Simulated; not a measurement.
# ThTi2O6 (C2/m):H_O, thermodynamic levels from a 36-atom cell

Wanted: the transition levels of a hydrogen on a lattice site in ThTi2O6 (C2/m), from a cell of 36 host atoms with 1 O taken out and 1 H put in.

Program: an electronic-structure code. Level of theory: place-levels on PBEsol runs: charge-transition levels and formation energies with image-charge correction and potential alignment at the atomic sites. Results are calculated unless marked as measured.

This is a report of a sequence of runs, with most program output left out.

### 1. Set-up

The cell holds 36 atoms: 4 Th, 8 Ti, 23 O and 1 H. Cell: a = 7.981 Å, b = 8.814 Å, c = 10.563 Å, α = 47.6°, β = 103.6°, γ = 77.8°. It derives from ThTi2O6 (space group C2/m). Nearest the centre at fractional (0.332, 0.357, 0.668): H30 at 0.00 Å, Ti6 at 1.85 Å, Ti10 at 2.04 Å, Th4 at 2.31 Å, O26 at 2.45 Å, O14 at 2.70 Å, O22 at 2.74 Å, O20 at 2.96 Å.

The host's dielectric constants go in as inputs: principal values (5.17, 5.68, 5.77) for the electrons alone, principal values (19.82, 32.71, 40.56) with the ions, from a response run on this crystal (DFPT, PBEsol) at that run's own cell.

The cell's shortest repeat is 7.6 Å.

### 2. Charge states

Levels follow from differences of total energies between charge states, each relaxed by itself.

Random displacements of about 0.05 Å break the site symmetry at the start, so that the relaxation can reach a distorted minimum if there is one. Forces are taken at the zone centre alone. The cell holds 1 electron more than the neutral one, with a uniform background that keeps it neutral on the whole.

The sampling was tested on the host first: at the k-points planned (1x1x1 Gamma-centred) its energy lies -0.003 eV an atom from the dense-mesh value, under the bound of 0.02 eV set for this test; that bounds the host's error, not the defect's.

One of the inputs; charge, spin and start change from state to state.

qm1.relax/input.yaml

```yaml
crystal:
  lattice:
    - [-3.45695774, 3.80888117, 6.10237133]
    - [6.39536449, 0.0, 6.06550118]
    - [9.85232223, 3.80888117, -0.03687014]
  atoms:
    - { symbol: Th, position: [0.0, 0.0, 0.0] }
    - { symbol: Th, position: [0.0, 0.0, 0.5] }
    - { symbol: Th, position: [0.5, 0.5, 0.0] }
    - { symbol: Th, position: [0.5, 0.5, 0.5] }
    - { symbol: Ti, position: [0.21492243, 0.39172326, 0.28507757] }
    - { symbol: Ti, position: [0.21492243, 0.39172326, 0.78507757] }
    - { symbol: Ti, position: [0.71492243, 0.89172326, 0.28507757] }
    - { symbol: Ti, position: [0.71492243, 0.89172326, 0.78507757] }
[... 24 atom lines left out ...]
    - { symbol: O, position: [0.22565293, 0.88056499, 0.27434707] }
    - { symbol: O, position: [0.22565293, 0.88056499, 0.77434707] }
    - { symbol: O, position: [0.72565293, 0.38056499, 0.27434707] }
    - { symbol: O, position: [0.72565293, 0.38056499, 0.77434707] }
  supercell: [1, 1, 1]
  defects: [{ substitution: { at: 29, symbol: H } }]
total_charge: -1
basis:
  ecutwfc: 420
  xc_grid: 2
hamiltonian:
  xc: pbesol
kpoints:
  mp_grid: { grid: [1, 1, 1] }
scf:
  occupations: { method: fixed }
  max_iter: 80
output:
  forces: true
  charged_corrections:
    epsilon: [[5.55, 0.0, 0.29], [0.0, 5.68, 0.0], [0.29, 0.0, 5.39]]
    static_epsilon: [[24.63, 0.0, 6.23], [0.0, 40.56, 0.0], [6.23, 0.0, 27.9]]
relax:
  f_tol: 0.02
  max_steps: 80
  random_displacement: { amplitude: 0.05, seed: 4270 }
checkpoint:
  write: "../qm1.relax.run"
  compress: false
  write_wavefunctions: true
  write_every: 100000
```

On the command line:

```
$ dft run input.yaml --threads 4 --pin off --max-ram 7536MiB --backend cpu --events-out ev --progress --plain --runs-dir out
```

The relaxed structure is kept and the sampling changed to a 2×2×2 shifted mesh.

The run of this state that the levels use, under PBEsol:

qm1.point/input.yaml

```yaml
crystal:
  checkpoint: "../qm1.relax.run"
  host: checkpoint
total_charge: -1
basis:
  ecutwfc: 420
  xc_grid: 2
hamiltonian:
  xc: pbesol
kpoints:
  mp_grid: { grid: [2, 2, 2], shift: [0.5, 0.5, 0.5] }
scf:
  occupations: { method: fermi_dirac, width: 0.01 }
  max_iter: 80
output:
  forces: true
  eigenvalues: true
  charged_corrections:
    epsilon: [[5.55, 0.0, 0.29], [0.0, 5.68, 0.0], [0.29, 0.0, 5.39]]
    static_epsilon: [[24.63, 0.0, 6.23], [0.0, 40.56, 0.0], [6.23, 0.0, 27.9]]
    defect_position: [0.332135, 0.35691, 0.667865]
  eigenstates: { localisation: true }
  populations: true
  band_densities: [{ bands: [v1, v1] }, { bands: [c1, c1] }]
  write_density: true
  write_potential: true
  volumetric_format: npy
checkpoint:
  read: "../qm1.relax.run"
  write: "../qm1.point.run"
  compress: false
  write_wavefunctions: false
  write_every: 100000
```

Relaxations under PBEsol at the zone centre alone; times on 4 threads of Arm Neoverse V1, shared host:

```tsv
charge	moment (μB)	occupations	outcome	steps	largest displacement against the far atoms (Å)	time
−1	0	fixed	converged	11	0.20	29 s
0	1	fixed	converged	10	0.18	51 s
+1	0	fixed	converged	9	0.18	20 s
+2	1	fixed	converged	9	0.24	45 s
−1	2	fixed	converged	12	0.20	85 s
```

Single points under PBEsol at a 2×2×2 shifted mesh; times on 4 threads of Arm Neoverse V1, shared host:

```tsv
charge	moment (μB)	occupations	outcome	time
−1	0	fermi-dirac	converged	31 s
0	1	fermi-dirac	converged	88 s
+1	0	fermi-dirac	converged	27 s
+2	1	fermi-dirac	converged	63 s
−1	2	fermi-dirac	converged	69 s
```

Distances (Å) from H30 to the nearest atoms after relaxation with PBEsol:

```tsv
charge	moment (μB)	1.	2.	3.	4.	5.	6.
−1	0	Ti 1.90	Ti 2.01	O 2.31	Th 2.40	O 2.57	O 2.61
−1	2	Ti 1.90	Ti 2.03	O 2.31	Th 2.40	O 2.55	O 2.63
0	1	Ti 1.90	Ti 2.05	O 2.32	Th 2.40	O 2.56	O 2.62
+1	0	Ti 1.92	Ti 2.11	O 2.30	Th 2.41	O 2.58	O 2.61
+2	1	Ti 1.90	Ti 2.12	O 2.29	Th 2.42	O 2.55	O 2.61
```

### 3. Levels against the band edges, PBEsol

A charged cell interacts with its images and the background, and its potential has another zero than the host's. place-levels removes the first by a point-charge model, screened by the static dielectric constant since the ions have relaxed around the charge, and the second by comparing potentials at atoms far from the defect.

The host is a run of the defect-free crystal in the same cutoffs, grids and k-points, so that basis and sampling errors cancel in part in the differences. Its band edges come from a run of the primitive cell that searches the zone for them. The host is run in a cell of 18 atoms on a matching mesh. Chemical potentials are energies per atom of O (O2 molecule) and H (H2 molecule), run with the same functional and cutoff.

levels.point.yaml

```yaml
host:
  run: host.point.run
  levels_from: { run: edges.point.run }
states: [qm1.point.run, q0_M1.point.run, qp1.point.run, qp2_M1.point.run, qm1_M2.point.run]
geometry_from:
  qm1.point.run: qm1.relax.run
  q0_M1.point.run: q0_M1.relax.run
  qp1.point.run: qp1.relax.run
  qp2_M1.point.run: qp2_M1.relax.run
  qm1_M2.point.run: qm1_M2.relax.run
  host.point.run: host.relax.run
chemical_potentials:
  O:
    energy: -558.282649
    dataset: "<sha256 of the dataset>"
  H:
    energy: -15.609288
    dataset: "<sha256 of the dataset>"
epsilon:
  - [5.55, 0.0, 0.29]
  - [0.0, 5.68, 0.0]
  - [0.29, 0.0, 5.39]
static_epsilon:
  - [24.63, 0.0, 6.23]
  - [0.0, 40.56, 0.0]
  - [6.23, 0.0, 27.9]
vertical:
  - { from: qm1.point.run, to: qm1.point_neutral.run }
  - { from: qp1.point.run, to: qp1.point_neutral.run }
  - { from: qp2_M1.point.run, to: qp2_M1.point_neutral.run }
  - { from: qm1_M2.point.run, to: qm1_M2.point_neutral.run }
```

On the command line:

```
$ dft place-levels levels.point.yaml -- --threads 4 --pin off --max-ram 7536MiB
```

Wall time 0.5 s (4 threads of Arm Neoverse V1, shared host).

Levels between the charges placed, in eV above the valence top:

```tsv
	gap (eV)	(+2/+1)	(+1/0)	(0/−1)
PBEsol	2.97	-0.11	2.98	2.97
```

Corrections by state:

```tsv
charge	moment (μB)	image terms and alignment (eV)	band filling (eV)	ε used	over the lowest of its charge, as the program ranks them, band filling apart (eV)
+2	1.0	-0.276	-0.040	principal values (19.82, 32.71, 40.56)	0.000
+1	0.0	-0.115	-	principal values (19.82, 32.71, 40.56)	0.000
0	1.0	0.000	-0.082	-	0.000
−1	2.0	0.067	-0.273	principal values (19.82, 32.71, 40.56)	0.000
−1	0.0	0.061	-	principal values (19.82, 32.71, 40.56)	0.126
```

The charged structures listed were also run neutral, and place-levels reads from each pair, by the potential or the spins, how wide the charge is by which they differ; that can be the carrier of either run.

```tsv
charge	rms radius (Å)	spread where it is widest against the cell (Å)	wide from (Å)	reading
+2	3.5	1.87	0.97	wide
+1	3.4	1.85	0.97	wide
−1	4.2	2.32	0.97	wide
```

The neutral runs of these pairs need not share the spin of the lowest neutral state, and very wide values only mean spread over the cell.

From the program's caveats on the states, each cut to its opening words:

- charge +2 (1 μB), +1: it parts from the run at its places by a charge that spreads by about 1.9 Å along one vector (1 Å or more is wide), by its potential at epsilon [[5.55, 0, [...]
- charge +2 (1 μB): a band-filling correction moves a carrier to the host's band edge, which changes its energy by -0.040 eV
- charge +2 (1 μB): the host's ions (past the first shell or, of a walk that freed a part, those that it held) aren't shown at rest: they stand up to 0.211 Å off their sites, 0.70 [...]
- charge +2 (1 μB): its sublattices stand up to 0.0673 Å off the host's, which by the two runs' forces adds about +0.04 eV to its energy against the host's, and moves the band [...]
- charge +2 (1 μB): its displacements don't fall off away from the defect: farther atoms stand 0.053 Å off the host's places
- charge +1: its alignment with the host at atomic sites is doubtful: the mean over the far sites moves by -0.0705 eV from their farther parts to their nearer, more than [...]
- charge +1: its displacements don't fall off away from the defect: farther atoms stand 0.058 Å off the host's places
- charge 0 (1 μB): a band-filling correction moves a carrier to the host's band edge, which changes its energy by -0.082 eV
- charge 0 (1 μB): its alignment with the host at atomic sites is doubtful: the mean over the far sites moves by -0.0563 eV from their farther parts to their nearer, more than [...]
- charge 0 (1 μB): its displacements don't fall off away from the defect: farther atoms stand 0.075 Å off the host's places
- charge −1 (2 μB): it parts from the run at its places by a charge that spreads by about 2.3 Å along one vector (1 Å or more is wide), by its potential at epsilon [[5.55, 0, [...]
- charge −1 (2 μB): a band-filling correction moves a carrier to the host's band edge, which changes its energy by -0.273 eV
- charge −1 (2 μB): its alignment with the host at atomic sites is doubtful: the mean over the far sites moves by -0.1619 eV from their farther parts to their nearer, more than [...]
- charge −1 (2 μB): the host's ions (past the first shell or, of a walk that freed a part, those that it held) aren't shown at rest: they stand up to 0.175 Å off their sites, 0.99 [...]

Formation energies (eV), elemental references (Δμ(O) = 0.00 eV, Δμ(H) = 0.00 eV):

```tsv
charge	Fermi level at the valence top	at the conduction bottom
+2	1.76	7.70
+1	1.65	4.62
0	4.63	4.63
−1	7.60	4.63
```

### 4. The same at the relaxations' own k-points

The relaxations' own energies give the levels at their sampling, for comparison.

levels.relax_mesh.yaml

```yaml
host:
  run: host.relax.run
  levels_from: { run: edges.relax.run }
states: [qm1.relax.run, q0_M1.relax.run, qp1.relax.run, qp2_M1.relax.run, qm1_M2.relax.run]
chemical_potentials:
  O:
    energy: -558.282649
    dataset: "<sha256 of the dataset>"
  H:
    energy: -15.609288
    dataset: "<sha256 of the dataset>"
```

On the command line:

```
$ dft place-levels levels.relax_mesh.yaml -- --threads 4 --pin off --max-ram 7536MiB
```

Wall time 0.15 s (4 threads).

Levels between neighbouring charges, in eV above the valence top:

```tsv
	gap (eV)	(+2/+1)	(+1/0)	(0/−1)
the zone centre alone	2.97	0.09	2.99	2.97
a 2×2×2 shifted mesh	2.97	-0.11	2.98	2.97
```

Going from the zone centre alone to a 2×2×2 shifted mesh moves formation energies against the elements by up to 0.33 eV; band-filling terms, which differ between samplings, are in these energies.

### 5. What a wrong or other choice does

The levels are placed again with one choice changed, to see how much they rest on it.

levels.try0.yaml

```yaml
host:
  run: host.point.run
  levels_from: { run: edges.point.run }
states: [qm1.point.run, q0_M1.point.run, qp1.point.run, qp2_M1.point.run, qm1_M2.point.run]
geometry_from:
  qm1.point.run: qm1.relax.run
  q0_M1.point.run: q0_M1.relax.run
  qp1.point.run: qp1.relax.run
  qp2_M1.point.run: qp2_M1.relax.run
  qm1_M2.point.run: qm1_M2.relax.run
  host.point.run: host.relax.run
chemical_potentials:
  O:
    energy: -558.282649
    dataset: "<sha256 of the dataset>"
  H:
    energy: -15.609288
    dataset: "<sha256 of the dataset>"
epsilon: 1.0001
static_epsilon: 1.0001
vertical:
  - { from: qm1.point.run, to: qm1.point_neutral.run }
  - { from: qp1.point.run, to: qp1.point_neutral.run }
  - { from: qp2_M1.point.run, to: qp2_M1.point_neutral.run }
  - { from: qm1_M2.point.run, to: qm1_M2.point_neutral.run }
```

On the command line:

```
$ dft place-levels levels.try0.yaml -- --threads 4 --pin off --max-ram 7536MiB
```

Wall time 0.5 s (4 threads).

The change: no screening of the image charge.

Levels in eV above the valence top; the changed ones are not the defect's:

```tsv
	gap (eV)	(+2/+1)	(+1/0)	(0/−1)
changed	2.97	-0.11	1.34	2.97
as set up	2.97	-0.11	2.98	2.97
```

The largest shift is 1.64 eV, band-filling terms included.

### 6. What came out

- gap of the host: 2.97 eV (PBEsol)
- level (plus 2/plus 1): 0.11 eV below the valence top (-0.15 eV above the valence top without the band-filling term)
- level (plus 1/0): 2.98 eV above the valence top, past the conduction bottom, not a change between lowest states (3.06 eV above the valence top without the band-filling term)
- level (0/minus 1): 2.97 eV above the valence top, at the conduction bottom, not a change between lowest states (3.16 eV above the valence top without the band-filling term)
- lowest of the charges placed, just above the valence top (0.02 eV): +1
- lowest of the charges placed, just below the conduction bottom (0.02 eV): +1
- lowest formation energy at mid-gap of the charges run, elemental references: 3.13 eV

**Reading.** Of the charges placed (−1, 0, +1 and +2), +1 is the lowest from 0.02 eV above the valence top to 0.02 eV below the conduction bottom, a gap of 2.97 eV. States placed: +2 at 1 μB; +1 at 0 μB; 0 at 1 μB; −1 at 2 μB and 0 μB. Other spin states or structures, where not listed, weren't placed. The program finds carriers beyond a band edge of the host and adds a band-filling term at charge −1 (-0.27 eV), 0 (-0.08 eV) and +2 (-0.04 eV); steps to such a charge show no bound level, and a defect level inside a band would be read the same way. H is taken at its element; compounds, which aren't counted here, bound the chemical potentials and would shift these formation energies. Going from the zone centre alone to a 2×2×2 shifted mesh moves formation energies against the elements by up to 0.33 eV; band-filling terms, which differ between samplings, are in these energies. The program doubts the alignment of potentials for at least one state, a sign that the cell is small. Keep in mind: the images are only 7.6 Å apart; PBEsol makes the gap too small and tends to spread out bound carriers; where a gas molecule sets a chemical potential or the host's formation energy, its binding is uncorrected; spin–orbit coupling, which can matter with heavy atoms, is left out; force components of up to 0.53 eV/Å remain in a run at the final settings.

[Logs are printed without paths, hosts, clocks, repeated set-up lines and the standing remarks that a program may print on its own settings, such as how far it seeks lower states.]

[Hosts, paths, dates, database ids (printed as entryN), source tags and the programs' standing remarks are cut or masked in the printed files.]

[Where a table of states has a column of steps, it counts the stored structures, which are thinned; the runs took as many ionic steps or more.]

[A defect's name tells the site on which it was built; relaxed atoms can leave that site.]

[For some hosts the program warned that the k-mesh of the response run may be too coarse for force constants and the static dielectric constant; such warnings are not shown here.]
